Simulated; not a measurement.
## C (Fd-3m):P_C, thermodynamic levels from a 128-atom cell

Wanted: the transition levels of a substitutional impurity in C (Fd-3m), from a cell of 128 host atoms with 1 C taken out and 1 P put in.

Method: place-levels on PBEsol runs: charge-transition levels and formation energies with image-charge correction and potential alignment at the atomic sites; PAW set soft_1.

Experimental background.

For C, diamond (bulk crystal), “Enhanced Electron Emission Performance and Air‐Surface Stability in ScO‐Terminated Diamond for Thermionic Energy Converters” (2024, pmc:11600692) quotes earlier work: band gap (experimental band gap used as input) 5.47 eV [Literature experimental gap used as input, no source or temperature given; indirect gap …].

Most raw output is cut from this account.

## Step 1: Starting point

The cell holds 128 atoms: 127 C and 1 P. Its edges and angles: a = 10.052 Å, b = 10.052 Å, c = 10.052 Å, α = 60.0°, β = 60.0°, γ = 60.0°. It derives from C (space group Fd-3m). Nearest the centre at fractional (0.500, 0.500, 0.500): P85 at 0.00 Å, C86 at 1.54 Å, C54 at 1.54 Å, C78 at 1.54 Å, C84 at 1.54 Å, C53 at 2.51 Å, C55 at 2.51 Å, C83 at 2.51 Å.

Screening for the image-charge correction: ε∞ = 5.87, ε0 = 5.87, from a response run on this crystal (DFPT, PBEsol) at that run's own cell.

The cell's shortest repeat is 10.1 Å.

## Step 2: Charge states

A transition level is the Fermi level at which two charge states cost the same, so each charge needs its own total energy, at its own relaxed structure.

Each atom starts 0.05 Å or so off its site in a random direction: a symmetric start keeps its symmetry, and would miss off-centre moves and Jahn–Teller distortions. Forces are taken at one point at (¼, ¼, ¼). The cell holds 1 electron more than the neutral one, with a uniform background that keeps it neutral on the whole.

The sampling was tested on the host first: at the k-points planned (1x1x1 shifted 0.25 0.25 0.25) its energy lies 0.034 eV an atom from the dense-mesh value, so the final energies take a denser sampling.

One of the inputs; charge, spin and start change from state to state.

qm1.relax/input.yaml

```yaml
crystal:
  lattice:
    - [0.0, 1.77688093, 1.77688093]
    - [1.77688093, 0.0, 1.77688093]
    - [1.77688093, 1.77688093, 0.0]
  atoms:
    - { symbol: C, position: [0.0, 0.0, 0.0] }
    - { symbol: C, position: [0.25, 0.25, 0.25] }
  supercell: [4, 4, 4]
  defects: [{ substitution: { at: 84, symbol: P } }]
total_charge: -1
basis:
  ecutwfc: 420
  xc_grid: 2
hamiltonian:
  xc: pbesol
  pseudopotentials: { kind: paw, paw: { folder: soft_1 }, xc_functional: pbe }
kpoints:
  mp_grid: { grid: [1, 1, 1], shift: [0.25, 0.25, 0.25] }
scf:
  occupations: { method: fixed }
  max_iter: 60
output:
  forces: true
  charged_corrections: { epsilon: 5.87, static_epsilon: 5.87 }
relax:
  f_tol: 0.02
  max_steps: 80
  random_displacement: { amplitude: 0.05, seed: 505 }
checkpoint:
  write: "../qm1.relax.run"
  compress: false
  write_wavefunctions: true
  write_every: 100000
```

On the command line:

```console
$ dft run input.yaml --threads 4 --pin off --max-ram 7536MiB --backend cpu --events-out ev --progress --plain --runs-dir out
```

The relaxed structure is kept and the sampling changed to a 2×2×2 shifted mesh.

The run of this state that the levels use, under PBEsol:

qm1.point/input.yaml

```yaml
crystal:
  checkpoint: "../qm1.relax.run"
  host: checkpoint
total_charge: -1
basis:
  ecutwfc: 420
  xc_grid: 2
hamiltonian:
  xc: pbesol
  pseudopotentials: { kind: paw, paw: { folder: soft_1 }, xc_functional: pbe }
kpoints:
  mp_grid: { grid: [2, 2, 2], shift: [0.5, 0.5, 0.5] }
scf:
  occupations: { method: fermi_dirac, width: 0.01 }
  max_iter: 60
output:
  forces: true
  eigenvalues: true
  charged_corrections:
    epsilon: 5.87
    static_epsilon: 5.87
    defect_position: [0.5, 0.5, 0.5]
  eigenstates: { localisation: true }
  populations: true
  band_densities: [{ bands: [v1, v1] }, { bands: [c1, c1] }]
  write_density: true
  write_potential: true
  volumetric_format: npy
  elf: true
checkpoint:
  read: "../qm1.relax.run"
  write: "../qm1.point.run"
  compress: false
  write_wavefunctions: false
  write_every: 100000
```

Relaxations under PBEsol at one point at (¼, ¼, ¼); times on 4 threads of Arm Neoverse V2, shared host:

```tsv
charge	moment (μB)	occupations	outcome	steps	largest displacement against the far atoms (Å)	time
−1	0	fixed	converged	14	0.18	2.5 min
0	1	fixed	converged	17	0.17	6.6 min
+1	0	fixed	converged	6	0.16	66 s
−1	2	fixed	converged	12	0.18	5.1 min
```

Single points under PBEsol at a 2×2×2 shifted mesh; times on 4 threads of Arm Neoverse V2, shared host:

```tsv
charge	moment (μB)	occupations	outcome	time
−1	0	fermi-dirac	converged	1.7 min
0	1	fermi-dirac	converged	4 min
+1	0	fermi-dirac	converged	1.7 min
−1	2	fermi-dirac	converged	3.8 min
```

Distances (Å) from P85 to the nearest atoms after relaxation with PBEsol:

```tsv
charge	moment (μB)	1.	2.	3.	4.	5.	6.
−1	0	C 1.68	C 1.68	C 1.69	C 1.76	C 2.46	C 2.46
−1	2	C 1.68	C 1.68	C 1.72	C 1.72	C 2.50	C 2.50
0	1	C 1.69	C 1.69	C 1.69	C 1.73	C 2.49	C 2.49
+1	0	C 1.69	C 1.69	C 1.69	C 1.69	C 2.55	C 2.55
```

## Step 3: place-levels, PBEsol

A charged cell interacts with its images and the background, and its potential has another zero than the host's. place-levels removes the first by a point-charge model, screened by the static dielectric constant since the ions have relaxed around the charge, and the second by comparing potentials at atoms far from the defect.

The host is a run of the defect-free crystal in the same cutoffs, grids and k-points, so that basis and sampling errors cancel in part in the differences. The host is run in a cell of 2 atoms on a matching mesh. Its band edges are searched through the zone by a band path, so the gap is smaller than, or equal to, that on the mesh. Chemical potentials are energies per atom of C (diamond) and P (black phosphorus), run with the same functional and cutoff. Carbon is taken as diamond, which semilocal functionals can put about 0.1 eV an atom over graphite.

levels.point.yaml

```yaml
host:
  run: host.point.run
states: [qm1.point.run, q0_M1.point.run, qp1.point.run, qm1_M2.point.run]
geometry_from:
  qm1.point.run: qm1.relax.run
  q0_M1.point.run: q0_M1.relax.run
  qp1.point.run: qp1.relax.run
  qm1_M2.point.run: qm1_M2.relax.run
  host.point.run: host.relax.run
chemical_potentials:
  C:
    energy: -246.668769
    dataset: "<sha256 of the dataset>"
  P:
    energy: -740.035429
    dataset: "<sha256 of the dataset>"
epsilon: 5.87
static_epsilon: 5.87
vertical:
  - { from: qm1.point.run, to: qm1.point_neutral.run }
  - { from: qp1.point.run, to: qp1.point_neutral.run }
  - { from: qm1_M2.point.run, to: qm1_M2.point_neutral.run }
```

On the command line:

```console
$ dft place-levels levels.point.yaml -- --threads 4 --pin off --max-ram 7536MiB
```

Wall time 0.56 s (4 threads of Arm Neoverse V2, shared host).

Levels between the charges placed, in eV above the valence top:

```tsv
	gap (eV)	(+1/0)	(0/−1)
PBEsol	4.02	3.65	4.15
```

Corrections by state:

```tsv
charge	moment (μB)	image terms and alignment (eV)	band filling (eV)	ε used	over the lowest of its charge, as the program ranks them, band filling apart (eV)
+1	0.0	0.521	-	5.87	0.000
0	1.0	0.000	-	-	0.000
−1	0.0	0.093	-0.263	5.87	0.000
−1	2.0	0.077	-	5.87	0.055
```

The charged structures listed were also run neutral, and place-levels reads from each pair, by the potential or the spins, how wide the charge is by which they differ; that can be the carrier of either run.

```tsv
charge	rms radius (Å)	spread where it is widest against the cell (Å)	wide from (Å)	reading
+1	3.4	1.94	1.42	wide
−1	4.1	2.43	1.42	wide
```

The neutral runs of these pairs need not share the spin of the lowest neutral state, and very wide values only mean spread over the cell.

From the program's caveats on the states, each cut to its opening words:

- charge +1: how wide its charge is, is not read beside other atoms or cores, and a band state would take no correction
- charge −1: it parts from the run at its places by a charge that spreads by about 2.4 Å along one vector (1.4 Å or more is wide), by its potential at epsilon 5.87, taken [...]
- charge −1: a band-filling correction moves a carrier to the host's band edge, which changes its energy by -0.263 eV
- charge −1 (2 μB): it parts from the run at its places by a charge that spreads by about 2.6 Å along one vector (1.4 Å or more is wide), by its potential at epsilon 5.87, taken [...]
- charge −1 (2 μB): its moments are held at its close (magnetization.spin_locking), by a field of 0.111 eV a Bohr magneton, and its energy and levels are of the state that this [...]

Chemical potentials of the elements' reference phases, run alike. Formation energies (elemental references), with the Fermi level at the valence top and at the conduction bottom (gap 4.02 eV):

```tsv
charge	at valence top (eV)	at conduction bottom (eV)	correction included (eV)
+1	3.05	7.07	0.52
0	6.70	6.70	0.00
−1	10.85	6.83	-0.17
```

```tsv
Fermi level (eV)	lowest formation energy (eV)
0.00	3.05
0.37	3.42
0.73	3.78
1.10	4.15
1.46	4.51
1.83	4.88
2.19	5.25
2.56	5.61
2.92	5.98
3.29	6.34
3.65	6.70
4.02	6.70
```

## Step 4: The same at the relaxations' own k-points

The relaxations' own energies give the levels at their sampling, for comparison.

levels.relax_mesh.yaml

```yaml
host:
  run: host.relax.run
states: [qm1.relax.run, q0_M1.relax.run, qp1.relax.run, qm1_M2.relax.run]
chemical_potentials:
  C:
    energy: -246.668769
    dataset: "<sha256 of the dataset>"
  P:
    energy: -740.035429
    dataset: "<sha256 of the dataset>"
```

On the command line:

```console
$ dft place-levels levels.relax_mesh.yaml -- --threads 4 --pin off --max-ram 7536MiB
```

Run time: 0.15 s. Hardware: 4 threads.

Levels between neighbouring charges, in eV above the valence top:

```tsv
	gap (eV)	(+1/0)	(0/−1)
one point at (¼, ¼, ¼)	4.01	3.63	4.05
a 2×2×2 shifted mesh	4.02	3.65	4.15
```

Going from one point at (¼, ¼, ¼) to a 2×2×2 shifted mesh moves the levels that carry no band-filling term by up to 0.01 eV and formation energies against the elements by up to 0.09 eV; band-filling terms, which differ between samplings, are in these energies.

## Step 5: Results

- gap of the host: 4.02 eV (PBEsol)
- level (plus 1/0): 3.65 eV above the valence top
- level (0/minus 1): 4.15 eV above the valence top, past the conduction bottom (4.41 eV above the valence top without the band-filling term)
- lowest of the charges placed, just above the valence top (0.02 eV): +1
- lowest of the charges placed, just below the conduction bottom (0.02 eV): 0
- lowest formation energy at mid-gap of the charges run, elemental references: 5.06 eV
- standing of these levels: doubtful, see below

What this shows: Of the charges placed (−1, 0 and +1), the lowest changes at 3.65 eV (+1/0) above the valence top, in a gap of 4.02 eV. A neutral run at a charged structure lies 0.03 eV below the neutral state placed. Unless it holds a band carrier, charge 0 isn't at its lowest here, and with that energy the steps would read (+1/0) 3.62 eV and (0/−1) 4.18 eV, which can change which charges are lowest. (+1/0) lies nearer to a band edge than the share of the finite-size correction in it (0.52 eV), and that correction holds for a localised charge alone. Charges above +1 were not placed, so these runs say nothing of levels that involve them. States placed: +1 at 0 μB; 0 at 1 μB; −1 at 0 μB and 2 μB. Other spin states or structures, where not listed, weren't placed. The program finds carriers beyond a band edge of the host and adds a band-filling term at charge −1 (-0.26 eV); steps to such a charge show no bound level, and a defect level inside a band would be read the same way. P is taken at its element; compounds, which aren't counted here, bound the chemical potentials and would shift these formation energies. Going from one point at (¼, ¼, ¼) to a 2×2×2 shifted mesh moves the levels that carry no band-filling term by up to 0.01 eV and formation energies against the elements by up to 0.09 eV; band-filling terms, which differ between samplings, are in these energies. Limits: PBEsol makes the gap too small and tends to spread out bound carriers; force components of up to 1.51 eV/Å remain in a run at the final settings.

Calculation against experiment:

```
                             quantity  measured           PBEsol
band gap (least gap of the host) (eV)      5.47  4.02 (-1.45 eV)
```

Measured values from pmc:11600692 (2024).

**Verdict.** The band gap is off by -1.45 eV: a clear miss. Local and semilocal functionals usually give gaps below the measured ones. Zero-point and thermal motion shift the measured gap.

[Logs are printed without paths, hosts, clocks, repeated set-up lines and the standing remarks that a program may print on its own settings, such as how far it seeks lower states.]

[Hosts, paths, dates, database ids (printed as entryN), source tags and the programs' standing remarks are cut or masked in the printed files.]

[Where a table of states has a column of steps, it counts the stored structures, which are thinned; the runs took as many ionic steps or more.]

[A defect's name tells the site on which it was built; relaxed atoms can leave that site.]

[For some hosts the program warned that the k-mesh of the response run may be too coarse for force constants and the static dielectric constant; such warnings are not shown here.]
